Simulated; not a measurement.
# Band gap of AlH3 (R-3c) from density functionals to GW

Aim: the gap of AlH3 (R-3c) at several levels of theory on one structure, with the time that each takes.

Method: density functionals, hybrids and G0W0, plane waves, PAW.

### Step 1. The structure

It takes space group R-3c (No. 167, trigonal). The conventional cell has a = 4.449 Å, b = 4.449 Å, c = 11.804 Å, α = 90.00°, β = 90.00°, γ = 120.00°. Nearest to Al lie 6 H at 1.72 Å. Nearest to H lie 2 Al at 1.72 Å. Farther neighbours are not listed.

The cell and positions come from the Crystallography Open Database and are kept as given unless a step says otherwise. The default PAW set here is soft_2. Its files were made with PBE.

### Step 2. LDA on the 6×6×6 mesh

This step: DFT, LDA, plane waves, PAW.

input.yaml

```yaml
crystal:
  lattice:
    - [2.22465, 1.2844022764, 3.9345666667]
    - [-2.22465, 1.2844022764, 3.9345666667]
    - [0.0, -2.5688045527, 3.9345666667]
  atoms:
    - { symbol: Al, position: [0.0, 0.0, 0.0] }
    - { symbol: Al, position: [0.5, 0.5, 0.5] }
    - { symbol: H, position: [0.878, 0.622, 0.25] }
    - { symbol: H, position: [0.25, 0.878, 0.622] }
    - { symbol: H, position: [0.622, 0.25, 0.878] }
    - { symbol: H, position: [0.122, 0.378, 0.75] }
    - { symbol: H, position: [0.75, 0.122, 0.378] }
    - { symbol: H, position: [0.378, 0.75, 0.122] }
kpoints:
  mp_grid: { grid: [6, 6, 6] }
  band_path:
    path:
      - [0.0, 0.0, 0.0]
      - [0.5, 0.5, 0.5]
      - [0.7622910261, 0.2377089739, 0.5]
      - [0.5, -0.2377089739, 0.2377089739]
      - [0.5, 0.0, 0.0]
      - [0.3688544869, -0.3688544869, 0.0]
      - [0.6311455131, 0.0, 0.3688544869]
      - [0.5, 0.0, 0.5]
      - [0.5655727565, 0.0, 0.4344272435]
    npoints: 1
hamiltonian:
  xc: lda
scf:
  occupations: { method: fixed }
  n_extra_bands: 6
output:
  forces: true
  stress: true
  eigenvalues: true
  write_density: true
  write_potential: true
  elf: true
  volumetric_format: npy
```

Started as:

```console
$ dft run input.yaml --threads 3 --pin off --max-ram 64512MiB --backend cuda --events-out ev --progress --plain --runs-dir out --devices 1 --max-vram 24GiB  # rebuilt from the run's record
```

Numbers of over 12 decimals in the logs are rounded to 6 here.

The log of the run:

```text
scf.n_extra_bands = 6 over 6 filled bands (N_el = 12.0): the run solves 12 bands
GPUs: using 1 of 1 available (devices: 1).
Engine: dft, x86_64-unknown-linux-gnu
Pseudopotentials: kind: paw
Pseudopotential: Al, paw, valence charge 3, recommended cutoff 420 eV (normal), Al.paw
Pseudopotential: H, paw, valence charge 1, recommended cutoff 420 eV (normal), H.paw
Functional definition: SPW92
  exchange = slater_x
  correlation = pw_c
device memory: the entry about to start is reckoned to put 0.9 GiB on a device that reports 67.1 GiB free (of which the cap on the GPU budget leaves the run 24.0 GiB)
GPU FFT provider: cuFFT
GPU libraries: cuBLAS 13.8.1, cuFFT 12.4.0, cuSOLVER 12.3.2
Crystal: 8 atoms, lattice volume = 67.454 Å³
Basis set: ecut = 420 eV, 1309 PW (Γ)
Bands: 12, of which v1, the nominal top of the filled ones, is band 6 counted from 1 (5 counted from 0)
Symmetry: 12 space group operations
Space group: R-3c (ITA 167), of the structure as read, at distance tolerance 4.1e-5 Å
k-points: 32 of 216
Non-local potential: Al, projectors of the file, l = 0: 2, l = 1: 2, l = 2: 1
Non-local potential: H, projectors of the file, l = 0: 2, l = 1: 1
PAW form: soft (Blöchl's): semilocal exchange-correlation on the pseudo side does not see the compensation charge
PAW frozen core: Al, regenerated for the run's functional, and the local potential with it (the file was generated under x = pbe(κ = 0.804, μ = 0.219515), c = pbe(β = 0.066725))
PAW one-centre angular grid: Al, 110 points (default); XC on 64 Gauss nodes
PAW one-centre angular grid: H, 110 points (default); XC on 64 Gauss nodes
Initial density: superposition of atomic densities (neutral atoms: chi_scale 0, normalization atom), corrected by the library's trained network
Initial wavefunctions: pseudopotential atomic-orbital guess
GPU buffer pool allocated for 32768 grid points (all kernels)
GPU transforms: local potential and band sums: pruned to the plane-wave sphere, on 32×32×32
Functional: x = slater, c = lda
SCF iter   1: F=—  HF=-1119.662501 eV  |F-HF|=—  |Δ(HF+E_count)|=         —  Δρ=1.25e-2  dr2=7.09e-2  ethr=1.77e-3  ⟨swp⟩=4.7  Hψ=2155  notcnv=0  defer=108
preconditioner: auto → none  [insulator: Δε(μ)=1.818 eV  Ē_g=10.081 eV  n_scr=14 (ndim 8)  ℏωp=15.7 eV  f_vac=0.000  ε∞_Penn≈3.4]
SCF iter   2: F=—  HF=-1119.637705 eV  |F-HF|=—  |Δ(HF+E_count)|=   2.48e-2  Δρ=4.09e-3  dr2=7.55e-3  ethr=5.90e-4  ⟨swp⟩=1.9  Hψ=672  notcnv=0  defer=70
SCF iter   3: F=—  HF=-1119.634847 eV  |F-HF|=—  |Δ(HF+E_count)|=   2.86e-3  Δρ=1.70e-4  dr2=2.07e-5  ethr=6.29e-5  ⟨swp⟩=3.0  Hψ=603  notcnv=0  defer=117
SCF iter   4: F=—  HF=-1119.634854 eV  |F-HF|=—  |Δ(HF+E_count)|=   7.83e-6  Δρ=2.88e-5  dr2=2.87e-7  ethr=1.73e-7  ⟨swp⟩=2.0  Hψ=576  notcnv=0  defer=42
iter 5 did not close the SCF: its close was put off for the readings that it lacked (scf_convergence_deferred on its scf_iter line)
SCF iter   5: F=-1119.634854 eV  HF=-1119.634854 eV  |F-HF|=2.06e-9  |Δ(HF+E_count)|=   4.64e-8  Δρ=3.22e-6  dr2=3.63e-9  ethr=2.39e-9  ⟨swp⟩=2.0  Hψ=544  notcnv=0  defer=42
SCF iter   6: F=-1119.634854 eV  HF=-1119.634854 eV  |F-HF|=5.68e-12  |Δ(HF+E_count)|=   2.02e-9  Δρ=1.59e-7  dr2=7.81e-12  ethr=3.02e-11  ⟨swp⟩=9.2  Hψ=3005  notcnv=0
SCF 1 converged in 6 iterations: F = -1119.634854 eV  dr2 = 7.81e-12
[...]
device memory: the entry about to start is reckoned to put 0.4 GiB on a device that reports 67.0 GiB free (of which the cap on the GPU budget leaves the run 24.0 GiB)
NSCF: frozen V_eff on 9 k-points, pencils in batches of 32, up to order 56
SCF converged after 6 iterations
Free energy (F): -1119.634854 eV
Harris-Foulkes:  -1119.634854 eV  (|F-HF|=5.68e-12)
Internal energy: -1119.634854 eV  (E = F + TS)
E sigma→0 (E₀):  -1119.634854 eV
Fermi energy:    1.037565 eV
--- Per-component energies (eV) ---
  E_band       = -26.373467
  E_kinetic    = 130.276687
  E_local      = -91.369433  (includes V_loc(G=0)·N_el)
  E_nonlocal   = 29.137830
  E_hartree    = 22.797165
  E_xc         = -132.074377
  E_vxc        = -128.401188  (∫ρ·V_xc dr)
  E_paw        = -889.347042  (= ΣΔE_a)
  E_vpaw       = -11.604328  (= ΣTr[D̂ρ^β])
  E_aug_tail   = -0.007367  (compensation charges beyond the density's cutoff)
  E_ewald      = -189.159750
  E_core_change = 0.111433  (= ΣΔE_core)
  E_smearing   = -0.000000  (= −TS)
  E_closure    = -0.000000  (closes the sum)
  Σ components = -1119.634854   (vs F -1119.634854, Δ=0.00e0)
--- Forces (eV/Å), atoms counted from 1 ---
  atom   1  Al    -0.00000000     0.00000000     0.00000000
  atom   2  Al    -0.00000000    -0.00000000     0.00000000
  atom   3  H      0.06816112    -0.00000000    -0.00000000
  atom   4  H     -0.03408056     0.05902926    -0.00000000
  atom   5  H     -0.03408056    -0.05902926     0.00000000
  atom   6  H     -0.06816112     0.00000000     0.00000000
  atom   7  H      0.03408056    -0.05902926     0.00000000
  atom   8  H      0.03408056     0.05902926    -0.00000000
  max |Σ_I F_I| component: 2.08e-17 eV/Å
--- Stress (GPa, compression-positive) ---
       -1.200538       0.000000      -0.000000
        0.000000      -1.200538      -0.000000
        0.000000      -0.000000      -1.639731
  P = ⅓ Tr σ = -1.3469 GPa (-13.469 kbar)
--- Band table (eV; the first three rows and the last of 32) ---
  k-point 0: bands = [... 2 lower, -0.7451, -0.7451, 0.9853, 0.9853, 2.9992, 6.6505, 6.7336, 6.7336, ... 2 higher]
  k-point 1: bands = [... 2 lower, -1.2257, -0.8033, 0.6287, 0.7942, 3.6509, 6.2914, 6.5358, 7.0339, ... 2 higher]
  k-point 2: bands = [... 2 lower, -0.9979, -0.8282, -0.0343, 0.2296, 4.3261, 5.3757, 7.1826, 7.7119, ... 2 higher]
  k-point 31: bands = [... 2 lower, -0.2342, -0.2342, -0.2342, -0.2342, 5.5889, 5.5889, 9.2020, 9.2020, ... 2 higher]
```

Run time: 1.7 s. Hardware: 1 × NVIDIA H100 80GB HBM3 (shared by 3 runs) with 3 threads of AMD EPYC 7R13 (Zen 3), shared host; peak memory 0.91 GiB; 2 s of CPU time.

This step gave:

- pressure: -1.347 GPa
- gap: 1.954 eV
- valence top at: k = (0.566, 0.000, 0.434)
- conduction bottom at: Γ
- least direct gap: 2.014 eV

Over mesh and listed points the gap is 1.954 eV, from k = (0.566, 0.000, 0.434) to k = Γ. The least direct gap found is 2.014 eV, at k = Γ. On the 6×6×6 mesh alone the same run gives 1.962 eV, so that mesh misses an edge of LDA: 1.962 − 1.954 = +0.008 eV.

### Step 3. PBE on the 6×6×6 mesh

Levels along a band path and on the mesh show where this functional puts the band edges.

This step: DFT, PBE, plane waves, PAW.

input.yaml, the sections that differ from step 2:

```yaml
kpoints:
  mp_grid: { grid: [6, 6, 6] }
  band_path:
    path:
      - [[0.0, 0.0, 0.0], [0.5, 0.5, 0.5], [0.7622910261068, 0.2377089738932, 0.5]]
      - [[0.4999999999973, -0.2377089738918, 0.2377089738917], [0.5000000000017, 3.748449628101e-12, 1.030064881351e-12], [0.0, 0.0, 0.0], [0.3688544869446, -0.3688544869446, 0.0]]
      - [[0.6311455130521, 7.052134683981e-13, 0.3688544869459], [0.4999999999963, -1.709534324762e-12, 0.499999999999], [0.0, 0.0, 0.0]]
    npoints: 10
hamiltonian:
  xc: pbe
scf:
  occupations: { method: fermi_dirac, width: 0.02 }
  n_extra_bands: 6
# crystal, output: as in step 2
```

The log of the run:

```text
[...]
GPUs: using 1 of 1 available (devices: 1).
[...]
GPU FFT provider: cuFFT
GPU libraries: cuBLAS 13.8.1, cuFFT 12.4.0, cuSOLVER 12.3.2
Crystal: 8 atoms, lattice volume = 67.454 Å³
Basis set: ecut = 420 eV, 1309 PW (Γ), exchange–correlation on 64×64×64 points (8 copies of the dense FFT grid, shifted against one another)
Bands: 12, of which v1, the nominal top of the filled ones, is band 6 counted from 1 (5 counted from 0)
Symmetry: 12 space group operations
[...]
k-points: 32 of 216
[...]
GPU buffer pool allocated for 32768 grid points (all kernels)
[...]
SCF iter   1: F=—  HF=-1170.256098 eV  |F-HF|=—  |Δ(HF+E_count)|=         —  Δρ=6.59e-4  dr2=1.18e-4  ethr=1.77e-3  ⟨swp⟩=6.8  Hψ=2861  notcnv=0
[...]
atom   3  H      0.03443373     0.00000000     0.00000000
  atom   4  H     -0.01721687     0.02982049    -0.00000000
  atom   5  H     -0.01721687    -0.02982049     0.00000000
  atom   6  H     -0.03443373     0.00000000     0.00000000
  atom   7  H      0.01721687    -0.02982049     0.00000000
  atom   8  H      0.01721687     0.02982049    -0.00000000
  max |Σ_I F_I| component: 3.47e-18 eV/Å
--- Stress (GPa, compression-positive) ---
        1.273123      -0.000000       0.000000
       -0.000000       1.273123      -0.000000
        0.000000      -0.000000       1.041114
  P = ⅓ Tr σ = 1.1958 GPa (11.958 kbar)
--- Band table (eV; the first three rows and the last of 32) ---
  k-point 0: bands = [... 2 lower, -0.6712, -0.6712, 1.0112, 1.0112, 3.3854, 7.0943, 7.0976, 7.0976, ... 2 higher]
  k-point 1: bands = [... 2 lower, -1.1292, -0.7230, 0.6770, 0.8302, 4.0145, 6.6776, 6.9376, 7.4292, ... 2 higher]
  k-point 2: bands = [... 2 lower, -0.8996, -0.7399, 0.0430, 0.2971, 4.7118, 5.7827, 7.5775, 8.0662, ... 2 higher]
  k-point 31: bands = [... 2 lower, -0.1577, -0.1577, -0.1577, -0.1577, 6.0160, 6.0160, 9.5341, 9.5341, ... 2 higher]
[key lines of the parts left out:]
SCF converged after 6 iterations
Free energy (F): -1170.257201 eV
Fermi energy:    2.265485 eV
```

The job ended after 6 s (1 × NVIDIA H100 80GB HBM3 (shared by 3 runs) with 3 threads; peak memory 0.99 GiB; 3.9 s of CPU time).

This step gave:

- pressure: 1.196 GPa
- filled bands: 6
- gap: 2.289 eV
- valence top at: k = (0.566, 0.000, 0.434)
- conduction bottom at: Γ
- least direct gap: 2.374 eV

Over mesh and path the gap is 2.289 eV, from k = (0.566, 0.000, 0.434) to k = Γ. The least direct gap found is 2.374 eV, at k = Γ. On the 6×6×6 mesh alone the same run gives 2.306 eV, so that mesh misses an edge of PBE: 2.306 − 2.289 = +0.017 eV. PBE against LDA: 2.289 − 1.954 = +0.335 eV, with the same mesh, files and cutoff, and both edges at the same k points.

### Step 4. r2SCAN on the 6×6×6 mesh

r2SCAN is a meta-GGA: it depends on the kinetic-energy density as well as on the density and its gradient.

This step: DFT, r2SCAN, plane waves, PAW.

input.yaml

```yaml
crystal:
  lattice:
    - [2.22465, 1.2844022764, 3.9345666667]
    - [-2.22465, 1.2844022764, 3.9345666667]
    - [0.0, -2.5688045527, 3.9345666667]
  atoms:
    - { symbol: Al, position: [0.0, 0.0, 0.0] }
    - { symbol: Al, position: [0.5, 0.5, 0.5] }
    - { symbol: H, position: [0.878, 0.622, 0.25] }
    - { symbol: H, position: [0.25, 0.878, 0.622] }
    - { symbol: H, position: [0.622, 0.25, 0.878] }
    - { symbol: H, position: [0.122, 0.378, 0.75] }
    - { symbol: H, position: [0.75, 0.122, 0.378] }
    - { symbol: H, position: [0.378, 0.75, 0.122] }
kpoints:
  mp_grid: { grid: [6, 6, 6] }
  band_path:
    path:
      - [0.0, 0.0, 0.0]
      - [0.5, 0.5, 0.5]
      - [0.7622910261, 0.2377089739, 0.5]
      - [0.5, -0.2377089739, 0.2377089739]
      - [0.5, 0.0, 0.0]
      - [0.3688544869, -0.3688544869, 0.0]
      - [0.6311455131, 0.0, 0.3688544869]
      - [0.5, 0.0, 0.5]
      - [0.5655727565, 0.0, 0.4344272435]
    npoints: 1
hamiltonian:
  xc: r2scan
scf:
  occupations: { method: fixed }
  n_extra_bands: 6
output:
  forces: true
  stress: true
  eigenvalues: true
```

The log of the run:

```text
[...]
GPUs: using 1 of 1 available (devices: 1).
[...]
GPU FFT provider: cuFFT
GPU libraries: cuBLAS 13.8.1, cuFFT 12.4.0, cuSOLVER 12.3.2
Crystal: 8 atoms, lattice volume = 67.454 Å³
Basis set: ecut = 500 eV, 1701 PW (Γ), exchange–correlation on 144×144×144 points (64 copies of the dense FFT grid, shifted against one another)
[...]
k-point 0: bands = [... 2 lower, -1.0294, -1.0294, 0.6783, 0.6783, 3.7252, 7.3563, 7.4029, 7.4029, ... 2 higher]
  k-point 1: bands = [... 2 lower, -1.4911, -1.0799, 0.3479, 0.4992, 4.3290, 6.9753, 7.2025, 7.7272, ... 2 higher]
  k-point 2: bands = [... 2 lower, -1.2522, -1.0938, -0.2879, -0.0292, 5.0045, 6.0607, 7.8545, 8.3670, ... 2 higher]
  k-point 31: bands = [... 2 lower, -0.4931, -0.4931, -0.4931, -0.4931, 6.3368, 6.3368, 9.8991, 9.8991, ... 2 higher]
[key lines of the parts left out:]
SCF converged after 7 iterations
Free energy (F): -1177.042497 eV
Fermi energy:    0.763368 eV
P = ⅓ Tr σ = -0.9337 GPa (-9.337 kbar)
```

Wall time 9.6 s (1 × NVIDIA H100 80GB HBM3 (shared by 3 runs) with 3 threads); peak memory 1 GiB.

This step gave:

```yaml
pressure: -0.9337 GPa
gap: 2.944 eV
valence_top_at: k = (0.566, 0.000, 0.434)
conduction_bottom_at: Γ
least_direct_gap: 3.047 eV
```

Over mesh and listed points the gap is 2.944 eV, from k = (0.566, 0.000, 0.434) to k = Γ. The least direct gap found is 3.047 eV, at k = Γ. On the 6×6×6 mesh alone the same run gives 2.962 eV, so that mesh misses an edge of r2SCAN: 2.962 − 2.944 = +0.018 eV. r2SCAN against PBE: 2.944 − 2.289 = +0.655 eV. The runs also differ in plane-wave cutoff (420 eV and 500 eV), so how much of this comes from the functional alone is not known.

### Step 5. HSE06 on the 4×4×4 mesh

HSE06 mixes in a quarter of exact exchange at short range.

This step: DFT, HSE06, plane waves, PAW.

Edit input.yaml of step 4 so:

```diff
@@ -15,3 +15,3 @@
 kpoints:
-  mp_grid: { grid: [6, 6, 6] }
+  mp_grid: { grid: [4, 4, 4] }
   band_path:
@@ -29,3 +29,3 @@
 hamiltonian:
-  xc: r2scan
+  xc: hse06
 scf:
```

The log of the run:

```text
[...]
--- Band table (eV; the first three rows and the last of 13) ---
  k-point 0: bands = [... 2 lower, -1.5946, -1.5946, 0.2536, 0.2536, 3.7600, 7.4787, 7.5859, 7.5859, ... 2 higher]
  k-point 1: bands = [... 2 lower, -2.0024, -1.6749, -0.4469, -0.1915, 4.8199, 6.6520, 7.5295, 8.0554, ... 2 higher]
  k-point 2: bands = [... 2 lower, -1.5137, -1.5137, -1.1172, -1.1172, 5.5023, 5.5023, 9.2978, 9.2978, ... 2 higher]
  k-point 12: bands = [... 2 lower, -1.0129, -1.0129, -1.0129, -1.0129, 6.4548, 6.4548, 10.0925, 10.0925, ... 2 higher]
[key lines of the parts left out:]
Free energy (F): -1171.401766 eV
Fermi energy:    0.346325 eV
P = ⅓ Tr σ = -0.6908 GPa (-6.908 kbar)
```

Run time: 24 s. Hardware: 1 × NVIDIA H100 80GB HBM3 (shared by 3 runs) with 3 threads; peak memory 1.3 GiB; 34 s of CPU time.

Numbers from this step:

* gap: 3.391 eV
* valence top at: k = (0.566, 0.000, 0.434)
* conduction bottom at: Γ
* least direct gap: 3.506 eV
* exact-exchange fraction: 0.25

Over mesh and listed points the gap is 3.391 eV, from k = (0.566, 0.000, 0.434) to k = Γ. The least direct gap found is 3.506 eV, at k = Γ. On the 4×4×4 mesh alone the same run gives 3.414 eV, so that mesh misses an edge of HSE06: 3.414 − 3.391 = +0.023 eV. HSE06 against PBE: 3.391 − 2.289 = +1.102 eV. The runs also differ in mesh (6×6×6 and 4×4×4), so how much of this comes from the functional alone is not known. The program's warnings for this run: stress exchange threshold loose; stress scf threshold loose.

### Step 6. PBE0 on the 4×4×4 mesh

PBE0 mixes in a quarter of exact exchange at all distances.

This step: DFT, PBE0, plane waves, PAW.

Edit input.yaml of step 5 so:

```diff
@@ -29,3 +29,3 @@
 hamiltonian:
-  xc: hse06
+  xc: pbe0
 scf:
```

The log of the run:

```text
[...]
GPUs: using 1 of 1 available (devices: 1).
[...]
GPU FFT provider: cuFFT
GPU libraries: cuBLAS 13.8.1, cuFFT 12.4.0, cuSOLVER 12.3.2
Crystal: 8 atoms, lattice volume = 67.454 Å³
Basis set: ecut = 420 eV, 1309 PW (Γ), exchange–correlation on 64×64×64 points (8 copies of the dense FFT grid, shifted against one another)
[...]
--- Band table (eV; the first three rows and the last of 13) ---
  k-point 0: bands = [... 2 lower, -1.9853, -1.9853, -0.1261, -0.1261, 4.1080, 7.8322, 7.9504, 7.9504, ... 2 higher]
  k-point 1: bands = [... 2 lower, -2.3987, -2.0690, -0.8357, -0.5767, 5.1742, 7.0052, 7.8858, 8.4178, ... 2 higher]
  k-point 2: bands = [... 2 lower, -1.9093, -1.9093, -1.5155, -1.5155, 5.8506, 5.8506, 9.6674, 9.6674, ... 2 higher]
  k-point 12: bands = [... 2 lower, -1.4078, -1.4078, -1.4078, -1.4078, 6.8056, 6.8056, 10.4701, 10.4701, ... 2 higher]
[key lines of the parts left out:]
Free energy (F): -1171.776188 eV
Fermi energy:    -0.036216 eV
P = ⅓ Tr σ = -0.7416 GPa (-7.416 kbar)
```

Elapsed: 7.8 s, on 1 × NVIDIA H100 80GB HBM3 (shared by 3 runs) with 3 threads; peak memory 1.3 GiB.

Numbers from this step:

```
gap                     : 4.122 eV
valence top at          : k = (0.566, 0.000, 0.434)
conduction bottom at    : Γ
least direct gap        : 4.234 eV
exact-exchange fraction : 0.25
```

Over mesh and listed points the gap is 4.122 eV, from k = (0.566, 0.000, 0.434) to k = Γ. The least direct gap found is 4.234 eV, at k = Γ. On the 4×4×4 mesh alone the same run gives 4.144 eV, so that mesh misses an edge of PBE0: 4.144 − 4.122 = +0.022 eV. PBE0 against HSE06: 4.122 − 3.391 = +0.731 eV, with the same mesh, files and cutoff, and both edges at the same k points. The program's warnings for this run: stress exchange threshold loose; stress scf threshold loose.

(Part 1 of 2 ends here.)

[Paths, hosts, dates, memory and timing lines, banners, echoed tables and standing remarks are left out of the program output.]

[Logs are printed without paths, hosts, clocks, repeated set-up lines and the standing remarks that a program may print on its own settings, such as how far it seeks lower states.]

[Runs of the session that timed out or met a known fault of the program may be left out.]

[Cells called generated may have been cut or substituted from an entry of the Crystallography Open Database or the Materials Project.]

[Hosts, paths, dates, database ids (printed as entryN), source tags and the programs' standing remarks are cut or masked in the printed files.]

[Where an RPA ε∞ is given, it is that of the G0W0 mesh and is not shown converged in it. Names of k-points follow the symmetry that the program found, which can be lower than the space group named. Band edges on a path are those of the sampled points; other points can move an edge, and change direct to indirect where valleys lie close.]

[Hybrid gaps are those of their k-mesh and are not shown converged in it.]
